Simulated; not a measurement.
# Bilayer ZrHCl: surface electronic structure

Aim: the bands that angle-resolved photoemission would see on bilayer ZrHCl, and the vacuum level.

Method: DFT, r2SCAN, plane-wave PAW, default files, scalar-relativistic, in the first sound run; inputs show where later runs differ.

Report form: the programs' logs are mostly left out.

## (1) Starting point

It takes space group P-3m1 (No. 164, trigonal). The conventional cell has a = 3.359 Å, b = 3.359 Å, c = 9.997 Å, α = 90.00°, β = 90.00°, γ = 120.00°. Nearest to Zr lie 4 H at 2.05 to 2.15 Å and 3 Cl at 2.62 Å. Nearest to Cl lie 3 Zr at 2.62 Å and 1 H at 2.70 Å. Nearest to H lie 4 Zr at 2.05 to 2.15 Å. Farther neighbours and most contacts between anions are not listed.

## (2) The crystal that the slab is cut from

The crystal itself, as given and without relaxation, is the reference for what the surface changes.

input.yaml

```yaml
crystal:
  lattice:
    - [3.3591887412, 0.0, 0.0]
    - [-1.6795943706, 2.909142786, 0.0]
    - [0.0, 0.0, 9.997075]
  atoms:
    - { symbol: Zr, position: [0.6666666667, 0.3333333333, 0.35087] }
    - { symbol: Zr, position: [0.3333333333, 0.6666666667, 0.64913] }
    - { symbol: Cl, position: [0.6666666667, 0.3333333333, 0.825796] }
    - { symbol: Cl, position: [0.3333333333, 0.6666666667, 0.174204] }
    - { symbol: H, position: [0.6666666667, 0.3333333333, 0.556092] }
    - { symbol: H, position: [0.3333333333, 0.6666666667, 0.443908] }
kpoints:
  mp_grid: { grid: [12, 12, 4] }
scf:
  occupations: { method: fermi_dirac, width: 0.05 }
  n_extra_bands: 12
hamiltonian:
  xc: r2scan
  pseudopotentials: { kind: paw }
output:
  forces: true
  stress: true
  efg: { contact_densities: true }
  dos:
    projected: true
    de: 0.05
    e_range: [-30, 12]
    nscf_kmesh: { grid: [18, 18, 6] }
```

Command:

```sh
$ dft run input.yaml --threads 4 --pin off --max-ram 12288MiB --backend cpu --events-out ev --progress --plain --runs-dir out
```

Elapsed: 18 s, on 4 threads of Intel Xeon Platinum 8488C (Sapphire Rapids), shared host; peak memory 0.82 GiB.

This step gave:

```yaml
free_energy: -10596.3264 eV
energy_at_zero_smearing: -10596.3207 eV
smearing_term_ts: 0.01155 eV
fermi_energy: 9.883 eV
symmetry_operations: 12
pressure: -1.143 GPa
zero_of_energy: Fermi level
share_of_occupied_states_in_no_projected_shell: 0.0063 of the occupied states in the window
dos_at_the_fermi_level: 1.093 states/eV/cell
```

Simulated valence spectra by photon energy, shown to 13 eV, since a deeper line would dwarf them at some energies; the 100 % can be that line's tail at the edge; this run's widths, added to any smearing of the DOS itself: Gaussian 0.3 eV, Lorentzian 0.05 eV plus 0.03 an eV of depth. Intensity against binding energy, zero at the Fermi level; values in % of the maximum within 13 eV:

```csv
binding energy (eV),21.2 eV,40.8 eV,1486.7 eV,5414.7 eV,5950 eV
-1.0,0.395,0.714,0.782,1.54,1.62
-0.5,0.674,1.26,1.16,1.92,2.01
0.0,7.99,16.6,10.9,10.5,10.4
0.5,21.5,44.9,28.9,28.1,28.0
1.0,47.5,98.3,63.6,63.0,63.0
1.5,21.9,45.1,30.6,36.3,37.3
2.0,34.6,69.6,47.9,54.9,56.1
2.5,2.21,3.63,3.17,4.43,4.58
3.0,1.57,1.86,2.18,3.32,3.45
3.5,2.04,1.89,2.58,3.74,3.87
4.0,3.99,3.17,4.47,5.58,5.71
4.5,20.7,15.7,20.5,20.4,20.4
5.0,72.5,43.7,72.6,68.9,68.3
5.5,98.8,65.5,99.0,99.6,99.6
6.0,66.9,41.4,70.9,77.5,78.4
6.5,68.1,47.2,71.0,82.7,84.5
7.0,68.6,47.4,70.8,79.2,80.6
7.5,37.4,29.0,40.0,54.0,56.3
8.0,23.1,26.4,24.6,46.7,50.4
8.5,8.82,11.0,10.2,28.1,31.0
9.0,4.35,5.42,5.75,17.7,19.6
9.5,1.55,1.88,2.57,6.66,7.22
10.0,0.915,1.22,1.95,5.04,5.42
10.5,0.647,0.985,1.75,4.76,5.12
11.0,0.491,0.875,1.69,4.82,5.19
11.5,-,0.822,1.70,5.06,5.46
12.0,-,0.804,1.76,5.46,5.89
12.5,-,0.810,1.88,6.00,6.49
```

Maxima picked by a test of local sharpness, so broad peaks and shoulders can be missing; peaks within 0.45 eV of a curve's cut are left out. Valence peaks, by row:

```csv
photon energy (eV),binding energy (eV),height (% of the maximum within 13 eV),main shell,its share (%)
21.2,6.9,70.48,Cl 3p,69.51
21.2,6.6,70.21,Cl 3p,68.87
21.2,5.45,100,Cl 3p,72.3
21.2,1.85,44.45,Zr 4d,91.06
21.2,1,48.35,Zr 4d,93.3
40.8,28.85,470.5,Zr 4p,99.49
40.8,18.05,43.46,Cl 3s,81.32
40.8,7.85,28.99,Zr 4d,55.68
40.8,6.7,50.98,Zr 4d,59.81
40.8,5.5,65.94,Zr 4d,60.12
40.8,1.85,90.2,Zr 4d,97.72
40.8,1,100,Zr 4d,98.22
1487,28.85,860.8,Zr 4p,99.66
1487,18.05,215.1,Cl 3s,96.36
1487,6.9,72.01,Cl 3p,67.89
1487,6.6,72.43,Cl 3p,66.62
1487,5.45,100,Cl 3p,72.15
1487,1.85,61.82,Zr 4d,86.46
1487,1,64.68,Zr 4d,92.09
5415,28.85,2791,Zr 4p,99.7
5415,18.05,806.9,Cl 3s,97.53
5415,7.85,49.29,Zr 5s,44.23
5415,6.55,83.89,Cl 3p,51.53
5415,5.5,100,Cl 3p,63.34
5415,1.85,71.98,Zr 4d,59.76
5415,1,63.94,Zr 4d,74.96
5950,28.85,2977,Zr 4p,99.7
5950,18.05,885.7,Cl 3s,97.55
5950,7.9,52.79,Zr 5s,48.92
5950,6.55,85.6,Cl 3p,49.64
5950,5.5,100,Cl 3p,62.26
5950,1.85,73.73,Zr 4d,56.23
5950,1,63.99,Zr 4d,72.2
```

Recipe: projected DOS times atomic cross section and asymmetry factor (linear light, 10° from the polarisation), occupied states only, Fermi edge at 300 K, a Lorentzian width of 0.05 eV growing by 0.03 eV per eV of binding energy, and a resolution of 0.3 eV. Curves are cut 10 eV under the photon energy, above any shell that the free atom's threshold puts out of reach, or at the lower edge of the window: 11.2 eV at 21.2 eV, 30 eV at 40.8 eV, 30 eV at 1486.7 eV, 30 eV at 5414.7 eV and 30 eV at 5950 eV. Matrix elements of the solid and inelastic losses aren't modelled, nor non-dipole terms, which matter above 3 keV.

Share of each shell in the spectrum's area (%), by photon energy:

```csv
shell,21.2 eV,40.8 eV,1486.7 eV,5414.7 eV,5950 eV
Zr 5s,0.1,0.2,0.7,1.6,1.7
Zr 4p,0.0,65.7,67.7,74.7,74.6
Zr 4d,35.0,23.2,7.9,2.2,2.0
Cl 3s,0.0,4.4,14.4,18.6,19.1
Cl 3p,55.9,2.2,9.2,2.8,2.6
H 1s,8.9,4.3,0.0,0.0,0.0
```

Cross sections used, in Mb an electron:

```csv
shell,21.2 eV,40.8 eV,1486.7 eV,5414.7 eV,5950 eV
Zr 5s,0.033,0.038,2.2e-4,1.8e-5,1.5e-5
Zr 4p,-,1.0,0.0024,1.1e-4,8.2e-5
Zr 4d,5.5,0.79,5.6e-4,6.9e-6,4.9e-6
Cl 3s,-,0.19,0.0012,5.8e-5,4.5e-5
Cl 3p,2.7,0.12,3.8e-4,5.6e-6,4.0e-6
H 1s,1.9,0.29,3.0e-6,3.7e-8,2.7e-8
```

The DOS rests on a finite mesh, so a small value at the Fermi level is uncertain. At the Fermi level the DOS is 1.09 states/eV a cell, and on the broadened curves Zr 4d holds 89 % of the total there.

## (3) Relaxation

System of this step: ZrHCl. The cell holds 12 atoms: 4 Cl, 4 Zr and 4 H. Cell: a = 3.359 Å, b = 3.359 Å, c = 31.511 Å, α = 90.0°, β = 90.0°, γ = 120.0°. It derives from ZrHCl. How the cell was made: sheets cut from a layered crystal; 2 sheets. Regions: L1, 1 atom (1 Cl); L2, 1 atom (1 Zr); L3, 1 atom (1 H); rest, 9 atoms (3 H, 3 Zr and 3 Cl). Vacuum lies along c.

The cut or typed positions aren't at rest, and spectra shift with geometry, so the relaxation comes first. A dispersion term is on, which sets the spacing of the sheets.

input.yaml

```yaml
crystal:
  lattice:
    - [3.359188741, 0.0, 0.0]
    - [-1.679594371, 2.909142786, 0.0]
    - [0.0, 0.0, 31.5110890934]
  atoms:
    - { symbol: Cl, position: [0.666666667, 0.333333333, 0.76198855] }
    - { symbol: Zr, position: [0.333333333, 0.666666667, 0.705940241] }
    - { symbol: H, position: [0.666666667, 0.333333333, 0.676423399] }
    - { symbol: H, position: [0.333333333, 0.666666667, 0.640832377] }
    - { symbol: Zr, position: [0.666666667, 0.333333333, 0.611315534] }
    - { symbol: Cl, position: [0.333333333, 0.666666667, 0.555267225] }
    - { symbol: Cl, position: [0.666666667, 0.333333333, 0.444732775] }
    - { symbol: Zr, position: [0.333333333, 0.666666667, 0.388684466] }
    - { symbol: H, position: [0.666666667, 0.333333333, 0.359167623] }
    - { symbol: H, position: [0.333333333, 0.666666667, 0.323576601] }
    - { symbol: Zr, position: [0.666666667, 0.333333333, 0.294059759] }
    - { symbol: Cl, position: [0.333333333, 0.666666667, 0.23801145] }
kpoints:
  mp_grid: { grid: [12, 12, 1] }
scf:
  occupations: { method: fermi_dirac, width: 0.05 }
  n_extra_bands: 11
hamiltonian:
  xc: r2scan
  pseudopotentials: { kind: paw }
  dispersion: d3bj
output:
  forces: true
  write_potential: true
  volumetric_format: []
relax:
  f_tol: 0.03
  max_steps: 45
  cell: { fix: [c, alpha, beta] }
```

Elapsed: 60 s, on 4 threads; peak memory 1.5 GiB; 3.8 min of CPU time.

Relaxation path:

```csv
step,energy less that of the first step (eV),largest force component (eV/Å),pressure (GPa),volume (Å³)
1,0.0000,0.1047,-1.37,307.94
2,0.1294,0.6300,2.78,288.19
3,-0.0444,0.0535,-0.27,301.79
4,-0.0534,0.0715,0.06,300.99
5,-0.0552,0.0145,-0.01,301.75
6,-0.0554,0.0085,0.02,301.75
7*,-0.0542,0.0085,0.02,301.75
```

Relaxation steps marked * repeat the geometry before them on a plane-wave basis chosen anew for their cell, so energy and pressure can jump there. Relaxation step 2 was tried and not accepted.

Forces are held to the 12 operations that the run works with; a distortion that breaks them can't arise in this run.

```csv
cell as run,before,after,change
a (Å),3.359,3.325,-1.0 %
b (Å),3.359,3.325,-1.0 %
```

The atoms that moved most (Å, along periodic axes as changes of fractional coordinates times the final cell, across vacuum about the mean position):

```csv
atom,dx,dy,dz,length
Zr2,0.000,0.000,-0.232,0.232
Zr11,0.000,0.000,0.232,0.232
Cl12,0.000,0.000,0.231,0.231
Cl1,0.000,0.000,-0.231,0.231
H4,0.000,0.000,-0.225,0.225
H9,0.000,0.000,0.225,0.225
H10,0.000,0.000,0.223,0.223
H3,0.000,0.000,-0.223,0.223
```

Numbers from this step:

```
free energy               : -21194.0163 eV
energy at zero smearing   : -21194.0040 eV
smearing term TS          : 0.02447 eV
Fermi energy              : 4.996 eV
pressure                  : 0.01874 GPa
work function, upper face : 3.944 eV
work function, lower face : 3.944 eV
```

The relaxation ends with a largest force component of 0.0085 eV/Å.

(Continued in part 2 of 3.)

[Logs are printed without paths, hosts, clocks, repeated set-up lines and the standing remarks that a program may print on its own settings, such as how far it seeks lower states.]

[Hosts, paths, dates, database ids (printed as entryN), source tags and the programs' standing remarks are cut or masked in the printed files.]

[Maps of the electrostatic potential energy from the program leave out the sawtooth potential of an applied field or a dipole correction, so their vacuum need not be flat; work functions include it.]
